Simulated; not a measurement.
# Straining Ta2O5 (Pbam): density functionals against G0W0, part 4 of 5

Does the cheap functional get the change of gap under strain right for Ta2O5 (Pbam)?

A semilocal functional, HSE06 and G0W0, plane waves, PAW. Known limits of the many-body steps: not at the basis limit; no spin-orbit coupling; coarse k mesh.

So far. Step 16 (Uniaxial along z -4.0 %: LDA): The gap is direct, at (0.000, 0.000, 0.500). Step 17 (Uniaxial along z -4.0 %: G0W0): The gap on the mesh goes from 3.14 eV to 4.89 eV, a correction of +1.75 eV. Between the two edge states, bare exchange in place of the xc potential would open the gap by 10.72 eV, and correlation takes back 8.98 eV.

### Step 18. Uniaxial along z -4.0 %: HSE06

This step: DFT, HSE06, plane waves, PAW; PAW set soft_1.

Contents of input.yaml:

```yaml
crystal:
  lattice:
    - [5.998265, 0.0, 0.0]
    - [0.0, 10.407003, 0.0]
    - [0.0, 0.0, 3.53460768]
  atoms:
    - { symbol: Ta, position: [0.2058313323, 0.8618741015, 0.5] }
    - { symbol: Ta, position: [0.7941686677, 0.1381258985, 0.5] }
    - { symbol: Ta, position: [0.7058313323, 0.6381258985, 0.5] }
    - { symbol: Ta, position: [0.2941686677, 0.3618741015, 0.5] }
    - { symbol: O, position: [0.292160589, 0.9065646823, 0.0] }
    - { symbol: O, position: [0.707839411, 0.0934353177, 0.0] }
    - { symbol: O, position: [0.792160589, 0.5934353177, 0.0] }
    - { symbol: O, position: [0.207839411, 0.4065646823, 0.0] }
    - { symbol: O, position: [0.5041059483, 0.7679176974, 0.5] }
    - { symbol: O, position: [0.4958940517, 0.2320823026, 0.5] }
    - { symbol: O, position: [0.0041059483, 0.7320823026, 0.5] }
    - { symbol: O, position: [0.9958940517, 0.2679176974, 0.5] }
    - { symbol: O, position: [0.0, 0.0, 0.5] }
    - { symbol: O, position: [0.5, 0.5, 0.5] }
kpoints:
  mp_grid: { grid: [2, 2, 4] }
  band_path:
    path:
      - [0.0, 0.0, 0.0]
      - [0.5, 0.0, 0.0]
      - [0.5, 0.5, 0.0]
      - [0.0, 0.5, 0.0]
      - [0.0, 0.0, 0.5]
      - [0.5, 0.0, 0.5]
      - [0.5, 0.5, 0.5]
      - [0.0, 0.5, 0.5]
      - [0.1, 0.0, 0.5]
    npoints: 1
hamiltonian:
  xc: hse06
  pseudopotentials: { kind: paw, paw: { folder: soft_1 } }
scf:
  occupations: { method: fixed }
  n_extra_bands: 8
output:
  eigenvalues: true
  write_density: true
  write_potential: true
  elf: true
  volumetric_format: npy
```

On the command line:

```sh
$ dft run input.yaml --threads 2 --pin off --max-ram 92160MiB --backend cuda --events-out ev --progress --plain --runs-dir out --devices 1 --max-vram 13GiB
```

Numbers of over 12 decimals in the logs are rounded to 6 here.

Output:

```text
[...]
GPUs: using 1 of 1 available (devices: 1).
[...]
GPU FFT provider: cuFFT
GPU libraries: cuBLAS 13.8.2, cuFFT 12.4.0, cuSOLVER 12.3.4
Crystal: 14 atoms, lattice volume = 220.644 Å³
Basis set: ecut = 420 eV, 4301 PW (Γ)
Bands: 64, of which v1, the nominal top of the filled ones, is band 56 counted from 1 (55 counted from 0)
Symmetry: 8 space group operations
[...]
k-points: 12 of 16
[...]
Fermi energy:    4.170338 eV
[...]
--- Band table (eV; the first three rows and the last of 12) ---
  k-point 0: bands = [... 52 lower, 3.1063, 3.4112, 3.4359, 3.5045, 8.9095, 9.1543, 9.2677, 10.3755, ... 4 higher]
  k-point 1: bands = [... 52 lower, 3.3054, 3.3567, 3.7397, 3.8545, 9.1128, 9.7695, 9.9274, 9.9633, ... 4 higher]
  k-point 2: bands = [... 52 lower, 3.1965, 3.2952, 3.9970, 4.1703, 8.9157, 9.6446, 10.1355, 10.2828, ... 4 higher]
  k-point 11: bands = [... 52 lower, 2.9588, 2.9588, 4.0993, 4.0993, 10.2222, 10.2222, 10.4474, 10.4474, ... 4 higher]
[key lines of the parts left out:]
Free energy (F): -45421.217537 eV
```

Run time: 43 s. Hardware: 1 × NVIDIA H100 80GB HBM3 (shared by 6 runs) with 2 threads of AMD EPYC 7R13 (Zen 3), shared host; peak memory 1.5 GiB.

This step gave:

```
gap                  : 4.739 eV
valence top at       : Z
conduction bottom at : Γ
least direct gap     : 4.745 eV
```

The gap stands +1.60 eV against LDA, and the conduction bottom moves to Γ.

### Step 19. Biaxial in xy +1.5 %: relaxing the ions

This step: DFT, LDA, plane waves, PAW; PAW set soft_1.

The cell differs from the one that the last finished run ended in (a 5.998 → 6.088 Å, b 10.407 → 10.563 Å, c 3.535 → 3.682 Å).

Contents of input.yaml:

```yaml
crystal:
  lattice:
    - [6.088238975, 0.0, 0.0]
    - [0.0, 10.563108045, 0.0]
    - [0.0, 0.0, 3.681883]
  atoms:
    - { symbol: Ta, position: [0.1954846875, 0.8571782369, 0.5] }
    - { symbol: Ta, position: [0.8045153125, 0.1428217631, 0.5] }
    - { symbol: Ta, position: [0.6954846875, 0.6428217631, 0.5] }
    - { symbol: Ta, position: [0.3045153125, 0.3571782369, 0.5] }
    - { symbol: O, position: [0.2633727839, 0.8910652285, 0.0] }
    - { symbol: O, position: [0.7366272161, 0.1089347715, 0.0] }
    - { symbol: O, position: [0.7633727839, 0.6089347715, 0.0] }
    - { symbol: O, position: [0.2366272161, 0.3910652285, 0.0] }
    - { symbol: O, position: [0.5006906004, 0.7755618602, 0.5] }
    - { symbol: O, position: [0.4993093996, 0.2244381398, 0.5] }
    - { symbol: O, position: [0.0006906004, 0.7244381398, 0.5] }
    - { symbol: O, position: [0.9993093996, 0.2755618602, 0.5] }
    - { symbol: O, position: [0.0, 0.0, 0.5] }
    - { symbol: O, position: [0.5, 0.5, 0.5] }
kpoints:
  mp_grid: { grid: [4, 2, 6] }
hamiltonian:
  xc: lda
  pseudopotentials: { kind: paw, paw: { folder: soft_1 }, xc_functional: pbe }
scf:
  occupations: { method: fermi_dirac, width: 0.02 }
relax:
  f_tol: 0.01
output:
  write_density: true
  write_potential: true
  elf: true
  volumetric_format: npy
```

Output:

```text
GPUs: using 1 of 1 available (devices: 1).
[...]
GPU FFT provider: cuFFT
GPU libraries: cuBLAS 13.8.2, cuFFT 12.4.0, cuSOLVER 12.3.4
Crystal: 14 atoms, lattice volume = 236.785 Å³
Basis set: ecut = 420 eV, 4607 PW (Γ)
Bands: 70, of which v1, the nominal top of the filled ones, is band 56 counted from 1 (55 counted from 0)
Symmetry: 8 space group operations
[...]
k-points: 24 of 48
[...]
- { symbol: O, position: [0.750457, 0.113884, 0.0] }
    - { symbol: O, position: [0.749543, 0.613884, 0.0] }
    - { symbol: O, position: [0.250457, 0.386116, 0.0] }
    - { symbol: O, position: [0.480119, 0.771506, 0.500000] }
    - { symbol: O, position: [0.519881, 0.228494, 0.500000] }
    - { symbol: O, position: [-0.019881, 0.728494, 0.500000] }
    - { symbol: O, position: [1.019881, 0.271506, 0.500000] }
    - { symbol: O, position: [0, 0, 0.500000] }
    - { symbol: O, position: [0.5, 0.500000, 0.500000] }
[key lines of the parts left out:]
SCF converged after 6 iterations
Free energy (F): -44299.065606 eV
Fermi energy:    5.616523 eV
```

It took 11 s on 1 × NVIDIA H100 80GB HBM3 (shared by 6 runs) with 2 threads; peak memory 1.1 GiB; 12 s of CPU time.

Step by step:

| step | energy less that of the first step (eV) | largest force component (eV/Å) |
| --- | --- | --- |
| 1 | 0.0000 | 0.6368 |
| 2 | -0.1378 | 0.1054 |
| 3 | -0.1464 | 0.0174 |
| 4 | -0.1465 | 0.0089 |

Forces are held to the 8 operations that the run works with; a distortion that breaks them can't arise in this run.

The atoms that moved most (Å):

| atom | dx | dy | dz | length |
| --- | --- | --- | --- | --- |
| O12 | 0.125 | -0.043 | 0.000 | 0.132 |
| O10 | 0.125 | 0.043 | 0.000 | 0.132 |
| O11 | -0.125 | 0.043 | 0.000 | 0.132 |
| O9 | -0.125 | -0.043 | 0.000 | 0.132 |
| O8 | 0.084 | -0.052 | 0.000 | 0.099 |
| O6 | 0.084 | 0.052 | 0.000 | 0.099 |
| O7 | -0.084 | 0.052 | 0.000 | 0.099 |
| O5 | -0.084 | -0.052 | 0.000 | 0.099 |

### Step 20. Biaxial in xy +1.5 %: LDA

Contents of input.yaml:

```yaml
crystal:
  lattice:
    - [6.088238975, 0.0, 0.0]
    - [0.0, 10.563108045, 0.0]
    - [0.0, 0.0, 3.681883]
  atoms:
    - { symbol: Ta, position: [0.181351248, 0.8545274004, 0.5] }
    - { symbol: Ta, position: [0.818648752, 0.1454725996, 0.5] }
    - { symbol: Ta, position: [0.681351248, 0.6454725996, 0.5] }
    - { symbol: Ta, position: [0.318648752, 0.3545274004, 0.5] }
    - { symbol: O, position: [0.2495432712, 0.8861156584, 0.0] }
    - { symbol: O, position: [0.7504567288, 0.1138843416, 0.0] }
    - { symbol: O, position: [0.7495432712, 0.6138843416, 0.0] }
    - { symbol: O, position: [0.2504567288, 0.3861156584, 0.0] }
    - { symbol: O, position: [0.4801189703, 0.7715062479, 0.5] }
    - { symbol: O, position: [0.5198810297, 0.2284937521, 0.5] }
    - { symbol: O, position: [-0.0198810297, 0.7284937521, 0.5] }
    - { symbol: O, position: [1.0198810297, 0.2715062479, 0.5] }
    - { symbol: O, position: [0.0, 0.0, 0.5] }
    - { symbol: O, position: [0.5, 0.5, 0.5] }
kpoints:
  mp_grid: { grid: [4, 2, 6] }
  band_path:
    path:
      - [0.0, 0.0, 0.0]
      - [0.5, 0.0, 0.0]
      - [0.5, 0.5, 0.0]
      - [0.0, 0.5, 0.0]
      - [0.0, 0.0, 0.5]
      - [0.5, 0.0, 0.5]
      - [0.5, 0.5, 0.5]
      - [0.0, 0.5, 0.5]
      - [0.1, 0.0, 0.5]
    npoints: 1
hamiltonian:
  xc: lda
  pseudopotentials: { kind: paw, paw: { folder: soft_1 }, xc_functional: pbe }
scf:
  occupations: { method: fermi_dirac, width: 0.02 }
  n_extra_bands: 8
output:
  eigenvalues: true
  forces: true
  stress: true
```

Output:

```text
[...]
GPUs: using 1 of 1 available (devices: 1).
[...]
GPU FFT provider: cuFFT
GPU libraries: cuBLAS 13.8.2, cuFFT 12.4.0, cuSOLVER 12.3.4
Crystal: 14 atoms, lattice volume = 236.785 Å³
Basis set: ecut = 420 eV, 4607 PW (Γ)
Bands: 64, of which v1, the nominal top of the filled ones, is band 56 counted from 1 (55 counted from 0)
Symmetry: 8 space group operations
[...]
k-point 0: bands = [... 52 lower, 3.0697, 3.2725, 3.3777, 3.3867, 6.9860, 7.4429, 7.5250, 8.2237, ... 4 higher]
  k-point 1: bands = [... 52 lower, 3.2555, 3.3008, 3.4717, 3.5607, 7.5457, 7.5810, 7.8705, 8.0584, ... 4 higher]
  k-point 2: bands = [... 52 lower, 3.2552, 3.4448, 4.0119, 4.0689, 7.4331, 7.8721, 8.1886, 8.4806, ... 4 higher]
  k-point 23: bands = [... 52 lower, 3.3127, 3.3127, 4.1909, 4.1909, 8.5997, 8.5997, 9.1668, 9.1668, ... 4 higher]
[key lines of the parts left out:]
SCF converged after 11 iterations
Free energy (F): -44299.065606 eV
Fermi energy:    5.616547 eV
P = ⅓ Tr σ = -0.9500 GPa (-9.500 kbar)
```

The job ended after 5.4 s (1 × NVIDIA H100 80GB HBM3 (shared by 6 runs) with 2 threads; peak memory 0.99 GiB).

Numbers from this step:

```yaml
pressure: -0.9500 GPa
gap: 2.771 eV
valence_top_at: k = (0.100, 0.000, 0.500)
conduction_bottom_at: Γ
least_direct_gap: 3.188 eV
```

The gap is indirect, with the least direct gap 0.42 eV higher.

### Step 21. Biaxial in xy +1.5 %: G0W0

This step: G0W0 on LDA, plane waves, PAW; PAW set soft_1.

input.yaml, the sections that differ from step 20:

```yaml
kpoints:
  mp_grid: { grid: [2, 2, 4] }
scf:
  occupations: { method: fixed }
gw:
  n_empty_bands: 864
  ecut_chi: 140
  qp_bands: [v4, c4]
  qp_kpoints: band_edges
  screening: { model: contour_deformation }
# crystal, hamiltonian: as in step 20
# output: removed
```

Output:

```text
GPUs: using 1 of 1 available (devices: 1).
[...]
GPU FFT provider: cuFFT
GPU libraries: cuBLAS 13.8.2, cuFFT 12.4.0, cuSOLVER 12.3.4
Crystal: 14 atoms, lattice volume = 236.785 Å³
Basis set: ecut = 420 eV, 4607 PW (Γ)
Bands: 70, of which v1, the nominal top of the filled ones, is band 56 counted from 1 (55 counted from 0)
Symmetry: 8 space group operations
[...]
k-points: 12 of 16
[...]
0    60      8.2220   -12.6829    -4.3993   -18.3652  0.7939     9.5288     9.5049  root
[...]
11    57      8.5976   -14.0337    -4.7597   -20.1945  0.7797    10.0323     9.9987  root
    11    58      8.5976   -14.0337    -4.7597   -20.1945  0.7797    10.0323     9.9987  root
    11    59      9.1660   -14.7749    -4.5564   -20.7024  0.7644    10.5726    10.5371  root
    11    60      9.1660   -14.7749    -4.5564   -20.7024  0.7644    10.5726    10.5371  root
[key lines of the parts left out:]
SCF converged after 11 iterations
Free energy (F): -44299.042396 eV
Fermi energy:    4.215764 eV
```

Run time: 41 s. Hardware: 1 × NVIDIA H100 80GB HBM3 (shared by 6 runs) with 2 threads; peak memory 3.3 GiB.

This step gave:

```yaml
bands_summed: 920
rpa_eps_infinity_on_this_mesh_eigenvalues: 3.566, 3.617, 4.631
plane_waves_in_the_screening_matrix: 897
g0w0_gap_on_the_mesh: 4.526 eV
k_of_the_valence_top: 0, 0, -0.5
k_of_the_conduction_bottom: 0, 0, 0
starting_gap_on_the_mesh: 2.768 eV
least_direct_g0w0_gap_on_the_computed_points: 4.973 eV
```

The gap on the mesh goes from 2.77 eV to 4.53 eV, a correction of +1.76 eV. Between the two edge states, bare exchange in place of the xc potential would open the gap by 10.65 eV, and correlation takes back 8.90 eV.

### Step 22. Biaxial in xy +1.5 %: HSE06

This step: DFT, HSE06, plane waves, PAW; PAW set soft_1.

Edit input.yaml of step 21 so:

```diff
@@ -22,12 +22,25 @@
   mp_grid: { grid: [2, 2, 4] }
+  band_path:
+    path:
+      - [0.0, 0.0, 0.0]
+      - [0.5, 0.0, 0.0]
+      - [0.5, 0.5, 0.0]
+      - [0.0, 0.5, 0.0]
+      - [0.0, 0.0, 0.5]
+      - [0.5, 0.0, 0.5]
+      - [0.5, 0.5, 0.5]
+      - [0.0, 0.5, 0.5]
+      - [0.1, 0.0, 0.5]
+    npoints: 1
 hamiltonian:
-  xc: lda
-  pseudopotentials: { kind: paw, paw: { folder: soft_1 }, xc_functional: pbe }
+  xc: hse06
+  pseudopotentials: { kind: paw, paw: { folder: soft_1 } }
 scf:
   occupations: { method: fixed }
-gw:
-  n_empty_bands: 864
-  ecut_chi: 140
-  qp_bands: [v4, c4]
-  qp_kpoints: band_edges
-  screening: { model: contour_deformation }
+  n_extra_bands: 8
+output:
+  eigenvalues: true
+  write_density: true
+  write_potential: true
+  elf: true
+  volumetric_format: npy
```

Output:

```text
[...]
GPUs: using 1 of 1 available (devices: 1).
[...]
GPU FFT provider: cuFFT
GPU libraries: cuBLAS 13.8.2, cuFFT 12.4.0, cuSOLVER 12.3.4
Crystal: 14 atoms, lattice volume = 236.785 Å³
Basis set: ecut = 420 eV, 4607 PW (Γ)
Bands: 64, of which v1, the nominal top of the filled ones, is band 56 counted from 1 (55 counted from 0)
Symmetry: 8 space group operations
[...]
k-points: 12 of 16
[...]
E sigma→0 (E₀):  -45421.351761 eV
Fermi energy:    3.536227 eV
[...]
--- Band table (eV; the first three rows and the last of 12) ---
  k-point 0: bands = [... 52 lower, 2.3489, 2.5675, 2.6641, 2.6867, 7.8886, 8.3756, 8.4540, 9.1634, ... 4 higher]
  k-point 1: bands = [... 52 lower, 2.5226, 2.5351, 3.0941, 3.1721, 8.4314, 8.8774, 9.0577, 9.0595, ... 4 higher]
  k-point 2: bands = [... 52 lower, 2.5108, 2.7994, 3.4647, 3.5362, 8.3242, 8.7699, 9.3840, 9.9307, ... 4 higher]
  k-point 11: bands = [... 52 lower, 2.5820, 2.5820, 3.5088, 3.5088, 9.5915, 9.5915, 10.1781, 10.1781, ... 4 higher]
[key lines of the parts left out:]
Free energy (F): -45421.351761 eV
```

The job ended after 47 s (1 × NVIDIA H100 80GB HBM3 (shared by 6 runs) with 2 threads; peak memory 1.5 GiB; 66 s of CPU time).

Numbers from this step:

| Item | Value |
| --- | --- |
| gap | 4.352 eV |
| valence top at | k = (0.100, 0.000, 0.500) |
| conduction bottom at | Γ |
| least direct gap | 4.788 eV |

The gap stands +1.58 eV against LDA.

### Step 23. Uniaxial along x +0.5 %: relaxing the ions

This step: DFT, LDA, plane waves, PAW; PAW set soft_1.

The cell differs from the one that the last finished run ended in (a 6.088 → 6.028 Å, b 10.563 → 10.407 Å).

Contents of input.yaml:

```yaml
crystal:
  lattice:
    - [6.028256325, 0.0, 0.0]
    - [0.0, 10.407003, 0.0]
    - [0.0, 0.0, 3.681883]
  atoms:
    - { symbol: Ta, position: [0.1954846875, 0.8571782369, 0.5] }
    - { symbol: Ta, position: [0.8045153125, 0.1428217631, 0.5] }
    - { symbol: Ta, position: [0.6954846875, 0.6428217631, 0.5] }
    - { symbol: Ta, position: [0.3045153125, 0.3571782369, 0.5] }
    - { symbol: O, position: [0.2633727839, 0.8910652285, 0.0] }
    - { symbol: O, position: [0.7366272161, 0.1089347715, 0.0] }
    - { symbol: O, position: [0.7633727839, 0.6089347715, 0.0] }
    - { symbol: O, position: [0.2366272161, 0.3910652285, 0.0] }
    - { symbol: O, position: [0.5006906004, 0.7755618602, 0.5] }
    - { symbol: O, position: [0.4993093996, 0.2244381398, 0.5] }
    - { symbol: O, position: [0.0006906004, 0.7244381398, 0.5] }
    - { symbol: O, position: [0.9993093996, 0.2755618602, 0.5] }
    - { symbol: O, position: [0.0, 0.0, 0.5] }
    - { symbol: O, position: [0.5, 0.5, 0.5] }
kpoints:
  mp_grid: { grid: [4, 2, 6] }
hamiltonian:
  xc: lda
  pseudopotentials: { kind: paw, paw: { folder: soft_1 }, xc_functional: pbe }
scf:
  occupations: { method: fermi_dirac, width: 0.02 }
relax:
  f_tol: 0.01
```

Output:

```text
GPUs: using 1 of 1 available (devices: 1).
[...]
GPU FFT provider: cuFFT
GPU libraries: cuBLAS 13.8.2, cuFFT 12.4.0, cuSOLVER 12.3.4
Crystal: 14 atoms, lattice volume = 230.987 Å³
Basis set: ecut = 420 eV, 4515 PW (Γ)
Bands: 70, of which v1, the nominal top of the filled ones, is band 56 counted from 1 (55 counted from 0)
Symmetry: 8 space group operations
[...]
k-points: 24 of 48
[...]
- { symbol: O, position: [0.739881, 0.110097, 0.0] }
    - { symbol: O, position: [0.760119, 0.610097, 0.0] }
    - { symbol: O, position: [0.239881, 0.389903, 0.0] }
    - { symbol: O, position: [0.497235, 0.775542, 0.500000] }
    - { symbol: O, position: [0.502765, 0.224458, 0.500000] }
    - { symbol: O, position: [-0.00276482, 0.724458, 0.500000] }
    - { symbol: O, position: [1.002765, 0.275542, 0.500000] }
    - { symbol: O, position: [0, 0.0, 0.500000] }
    - { symbol: O, position: [0.500000, 0.500000, 0.500000] }
[key lines of the parts left out:]
SCF converged after 2 iterations
Free energy (F): -44299.073668 eV
Fermi energy:    5.878995 eV
```

Elapsed: 8.8 s, on 1 × NVIDIA H100 80GB HBM3 (shared by 6 runs) with 2 threads; peak memory 1 GiB; 11 s of CPU time.

The steps of the relaxation:

| step | energy less that of the first step (eV) | largest force component (eV/Å) |
| --- | --- | --- |
| 1 | 0.0000 | 0.0892 |
| 2 | -0.0039 | 0.0129 |
| 3 | -0.0042 | 0.0107 |
| 4 | -0.0043 | 0.0127 |
| 5 | -0.0043 | 0.0029 |
| 6 | -0.0043 | 0.0029 |

The run keeps the 8 symmetry operations that it works with, so distortions that break them were not tested.

The atoms that moved most (Å):

| atom | dx | dy | dz | length |
| --- | --- | --- | --- | --- |
| O6 | 0.020 | 0.012 | 0.000 | 0.023 |
| O7 | -0.020 | 0.012 | 0.000 | 0.023 |
| O5 | -0.020 | -0.012 | 0.000 | 0.023 |
| O8 | 0.020 | -0.012 | 0.000 | 0.023 |
| O11 | -0.021 | 0.000 | 0.000 | 0.021 |
| O9 | -0.021 | 0.000 | 0.000 | 0.021 |
| O12 | 0.021 | 0.000 | 0.000 | 0.021 |
| O10 | 0.021 | 0.000 | 0.000 | 0.021 |

### Step 24. Uniaxial along x +0.5 %: LDA

Contents of input.yaml:

```yaml
crystal:
  lattice:
    - [6.028256325, 0.0, 0.0]
    - [0.0, 10.407003, 0.0]
    - [0.0, 0.0, 3.681883]
  atoms:
    - { symbol: Ta, position: [0.1926952148, 0.8564169957, 0.5] }
    - { symbol: Ta, position: [0.8073047852, 0.1435830043, 0.5] }
    - { symbol: Ta, position: [0.6926952148, 0.6435830043, 0.5] }
    - { symbol: Ta, position: [0.3073047852, 0.3564169957, 0.5] }
    - { symbol: O, position: [0.2601193081, 0.8899030696, 0.0] }
    - { symbol: O, position: [0.7398806919, 0.1100969304, 0.0] }
    - { symbol: O, position: [0.7601193081, 0.6100969304, 0.0] }
    - { symbol: O, position: [0.2398806919, 0.3899030696, 0.0] }
    - { symbol: O, position: [0.4972351829, 0.775542249, 0.5] }
    - { symbol: O, position: [0.5027648171, 0.224457751, 0.5] }
    - { symbol: O, position: [-0.0027648171, 0.724457751, 0.5] }
    - { symbol: O, position: [1.0027648171, 0.275542249, 0.5] }
    - { symbol: O, position: [0.0, 0.0, 0.5] }
    - { symbol: O, position: [0.5, 0.5, 0.5] }
kpoints:
  mp_grid: { grid: [4, 2, 6] }
  band_path:
    path:
      - [0.0, 0.0, 0.0]
      - [0.5, 0.0, 0.0]
      - [0.5, 0.5, 0.0]
      - [0.0, 0.5, 0.0]
      - [0.0, 0.0, 0.5]
      - [0.5, 0.0, 0.5]
      - [0.5, 0.5, 0.5]
      - [0.0, 0.5, 0.5]
      - [0.1, 0.0, 0.5]
    npoints: 1
hamiltonian:
  xc: lda
  pseudopotentials: { kind: paw, paw: { folder: soft_1 }, xc_functional: pbe }
scf:
  occupations: { method: fermi_dirac, width: 0.02 }
  n_extra_bands: 8
output:
  eigenvalues: true
  forces: true
  stress: true
```

Output:

```text
[...]
GPUs: using 1 of 1 available (devices: 1).
[...]
GPU FFT provider: cuFFT
GPU libraries: cuBLAS 13.8.2, cuFFT 12.4.0, cuSOLVER 12.3.4
Crystal: 14 atoms, lattice volume = 230.987 Å³
Basis set: ecut = 420 eV, 4515 PW (Γ)
Bands: 64, of which v1, the nominal top of the filled ones, is band 56 counted from 1 (55 counted from 0)
Symmetry: 8 space group operations
[...]
k-point 0: bands = [... 52 lower, 3.3247, 3.5313, 3.6425, 3.6521, 7.2480, 7.7246, 7.8121, 8.4246, ... 4 higher]
  k-point 1: bands = [... 52 lower, 3.5190, 3.5752, 3.7344, 3.8268, 7.8294, 7.8377, 8.1470, 8.2707, ... 4 higher]
  k-point 2: bands = [... 52 lower, 3.5431, 3.7141, 4.2690, 4.3348, 7.6774, 8.0848, 8.4843, 8.7457, ... 4 higher]
  k-point 23: bands = [... 52 lower, 3.5579, 3.5579, 4.4536, 4.4536, 8.8270, 8.8270, 9.4271, 9.4271, ... 4 higher]
[key lines of the parts left out:]
SCF converged after 11 iterations
Free energy (F): -44299.073668 eV
Fermi energy:    5.878977 eV
P = ⅓ Tr σ = -1.0645 GPa (-10.645 kbar)
```

Wall time 14 s (1 × NVIDIA H100 80GB HBM3 (shared by 6 runs) with 2 threads); peak memory 0.98 GiB; 16 s of CPU time.

This step gave:

- pressure: -1.065 GPa
- gap: 2.769 eV
- valence top at: k = (0.100, 0.000, 0.500)
- conduction bottom at: Γ
- least direct gap: 3.149 eV

The gap is indirect, with the least direct gap 0.38 eV higher.

(Part 4 of 5 ends here.)

[Paths, hosts, dates, memory and timing lines, banners, echoed tables and standing remarks are left out of the program output.]

[Logs are printed without paths, hosts, clocks, repeated set-up lines and the standing remarks that a program may print on its own settings, such as how far it seeks lower states.]

[Runs of the session that timed out or met a known fault of the program may be left out.]

[Cells called generated may have been cut or substituted from an entry of the Crystallography Open Database or the Materials Project.]

[Hosts, paths, dates, database ids (printed as entryN), source tags and the programs' standing remarks are cut or masked in the printed files.]
